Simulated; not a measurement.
# ZnS (F-43m): modes against uniaxial strain along [110], part 3 of 3

Wanted: the shifts of the zone-centre modes of ZnS (F-43m) with strain.

DFT LDA, scalar-relativistic, plane waves, PAW; PAW set soft_1.

So far, highest optical mode at the zone centre (no LO-TO term) (cm⁻¹): step 4 (zone-centre response at rest) 291; step 6 (strain 4 %) 290.

The database entry behind the starting cell differs from later determinations by our own check (about 0.1 % short), so it need not match the best structure at ambient conditions.

### Step 8. Zone-centre modes of the member: uniaxial strain of -4 % along [110]

The zone-centre modes follow for uniaxial strain of -4 % along [110].

The input, input.yaml:

```yaml
crystal:
  lattice:
    - [-0.0528455267, 2.5952689896, 2.7117902213]
    - [2.5952689896, -0.0528455267, 2.7117902213]
    - [2.5424234629, 2.5424234629, 0.0]
  atoms:
    - { symbol: S, position: [0.0039064983, 0.0039064983, -0.0039064983] }
    - { symbol: Zn, position: [0.7460935017, 0.7460935017, 0.7539064983] }
kpoints:
  mp_grid: { grid: [12, 12, 12] }
hamiltonian:
  xc: lda
  pseudopotentials: { kind: paw, paw: { folder: soft_1 }, xc_functional: pbe }
scf:
  occupations: { method: fixed }
output:
  eigenvalues: true
phonons:
  method: dfpt
```

Run with:

```sh
$ dft run input.yaml --threads 4 --pin off --max-ram 10240MiB --backend cpu --events-out ev --progress --plain --runs-dir out
```

Numbers of over 12 decimals in the logs are rounded to 6 here.

The program printed:

```text
[...]
Crystal: 2 atoms, lattice volume = 36.515 Å³
Basis set: ecut = 420 eV, 721 PW (Γ), exchange–correlation on 54×54×54 points (8 copies of the dense FFT grid, shifted against one another)
Bands: 13, of which v1, the nominal top of the filled ones, is band 9 counted from 1 (8 counted from 0)
Symmetry: 4 space group operations
k-points: 476 of 1728 (irreducible under 2 space group operations, time reversal used)
[...]
k-point 1: bands = [... 5 lower, 0.2979, 5.9498, 6.3935, 6.4622, 9.1622, 12.5756, 12.7854, 13.0039]
  k-point 2: bands = [... 5 lower, 0.2921, 4.7954, 6.1963, 6.2076, 9.7426, 12.8052, 12.9457, 13.2975]
  k-point 475: bands = [... 5 lower, 0.4829, 1.3768, 3.9356, 4.4213, 9.6028, 10.8204, 17.4363, 18.8524]
[...]
ASR residual: 2.993e-4 → 0.000e0 eV/Å²; symmetrization residual: 2.661e-6 eV/Å²
  ASR residual per site (eV/Å²): 1.49e-4 2.99e-4
  Γ frequencies (cm⁻¹): 0.00 0.00 0.00 294.97 295.26 303.67
[...]
[key lines of the parts left out:]
SCF converged after 9 iterations
Free energy (F): -4117.422639 eV
Fermi energy:    6.730115 eV
```

It took 31 s on 4 threads of Arm Neoverse V1, shared host; peak memory 0.92 GiB.

This step gave:

```
sum-rule residual before enforcement                    : 2.99e-4 eV/Å²
highest optical mode at the zone centre (no LO-TO term) : 303.7 cm⁻¹
lowest optical zone-centre mode                         : 295.0 cm⁻¹
```

Without the LO-TO term. Patterns of degenerate modes are one choice out of their space. The modes at Γ (shares of kinetic energy by element, %):

```
mode  frequency (cm⁻¹)  symmetry  S %  Zn %
   1               0.0  acoustic   33    67
   2               0.0  acoustic   33    67
   3               0.0  acoustic   33    67
   4             295.0        B2   67    33
   5             295.3        B1   67    33
   6             303.7        A1   67    33
```

Without the LO-TO term the lowest optical mode is real, 295 cm⁻¹, and the highest lies at 303.7 cm⁻¹.

For the highest optical mode at the zone centre (no LO-TO term), step 4 gave 291 cm⁻¹; this run, with strain -4 %, gives 304 cm⁻¹ (+4 %).

### Step 9. The series together

The members are set side by side, also those not shown above.

Stress is positive in compression; energies are extrapolated to zero smearing, and E0 is that at rest; the edges not held and the atoms are relaxed in each cell. State of the crystal along the series:

```
strain (%)  stress along the axis (GPa)  free strain along [-110] (%)  free strain along [001] (%)  E - E0 (meV/atom)  gap on mesh (eV)
        -4                        4.331                     -0.009185                        2.395              10.01             1.968
        -3                        3.201                      -0.01021                        1.806              5.551             2.016
        -2                        2.103                      -0.01409                        1.214              2.433             2.058
        -1                        1.036                     -0.009625                       0.6094              0.598             2.092
         0                    -0.005863                             0                            0                  0             2.119
         1                       -1.011                        0.0162                      -0.6317             0.5872             2.073
         2                       -1.991                       0.04564                       -1.272              2.315             2.027
         3                       -2.939                       0.08399                       -1.923              5.131              1.98
         4                       -3.853                         0.129                       -2.585              8.988             1.935
```

Without the LO-TO term; optical modes are counted from below at rest and tracked from member to member by their patterns, and modes that stay within 0.3 cm⁻¹ of each other stand once; labels, where given, are those at rest; the edges not held and the atoms are relaxed in each cell. Optical modes along the series:

```
strain (%)  optical mode 1 T2, moving along [001] (cm⁻¹)  optical mode 2 T2, moving along [110] (cm⁻¹)  optical mode 3 T2, moving along [-110] (cm⁻¹)
        -4                                         303.7                                         295.3                                            295
        -3                                         300.4                                         294.9                                          293.7
        -2                                         297.1                                           294                                          292.5
        -1                                         293.9                                         292.6                                          291.5
         0                                         290.7                                         290.7                                          290.7
         1                                         287.7                                         288.3                                          290.2
         2                                         284.7                                         285.3                                          289.9
         3                                         281.8                                         281.7                                          289.7
         4                                           279                                         277.6                                          289.8
```

Value and slope at zero strain of a cubic (a lower polynomial where under five rows exist) through the rows within 2 % of rest. Slopes at rest:

```
                                  mode  frequency (cm⁻¹)  shift per percent of strain (cm⁻¹)  shift per GPa of compressive stress (cm⁻¹)
 optical mode 1 T2, moving along [001]             290.7                               -3.09                                        3.02
 optical mode 2 T2, moving along [110]             290.7                               -2.17                                        2.12
optical mode 3 T2, moving along [-110]             290.7                               -0.64                                        0.63
```

### Step 10. Results

- members: 9
- highest optical mode at the zone centre (no LO-TO term), at rest: 290.7 cm⁻¹
- Young’s modulus along [110]: 102 GPa
- optical mode 1 T2, moving along [001], shift per percent: -3.09 cm⁻¹
- optical mode 2 T2, moving along [110], shift per percent: -2.17 cm⁻¹
- optical mode 3 T2, moving along [-110], shift per percent: -0.64 cm⁻¹

**Reading.** The stress changes by 1.02 GPa for each percent, a Young’s modulus of 102 GPa along [110]. For each percent the free edges respond with 0.01 % along [-110] and -0.62 % along [001]. The strain lowers the symmetry: the level at 290.7 cm⁻¹ splits, into 303.7, 295.3 and 295.0 cm⁻¹ at -4 %. Within 2 % of rest optical mode 2 T2, moving along [110] and optical mode 3 T2, moving along [-110] bend away from a straight line, so a single slope holds only near rest. The fastest shift in the table of slopes is -3.1 cm⁻¹ for each percent (optical mode 1 T2, moving along [001]), or 3.0 cm⁻¹ for each GPa of compressive stress. For small strain, the measured shift of a line that Raman or infrared light can see, divided by its slope, estimates the stress, if the state of stress is of this kind. For infrared-active modes these slopes hold for the transverse lines; longitudinal ones carry the field and shift otherwise. These are harmonic frequencies at zero temperature: anharmonic shifts, linewidths and thermal expansion are left out. The PAW files were made for PBE; the program adapts parts of them to the functional of the run, but their partial waves stay those of PBE, an approximation that was not tested in this session. Only the zone centre was solved, so an instability at another wavevector cannot show here.

[Logs are printed without paths, hosts, clocks, repeated set-up lines and the standing remarks that a program may print on its own settings, such as how far it seeks lower states.]

[Hosts, paths, dates, database ids (printed as entryN), source tags and the programs' standing remarks are cut or masked in the printed files.]
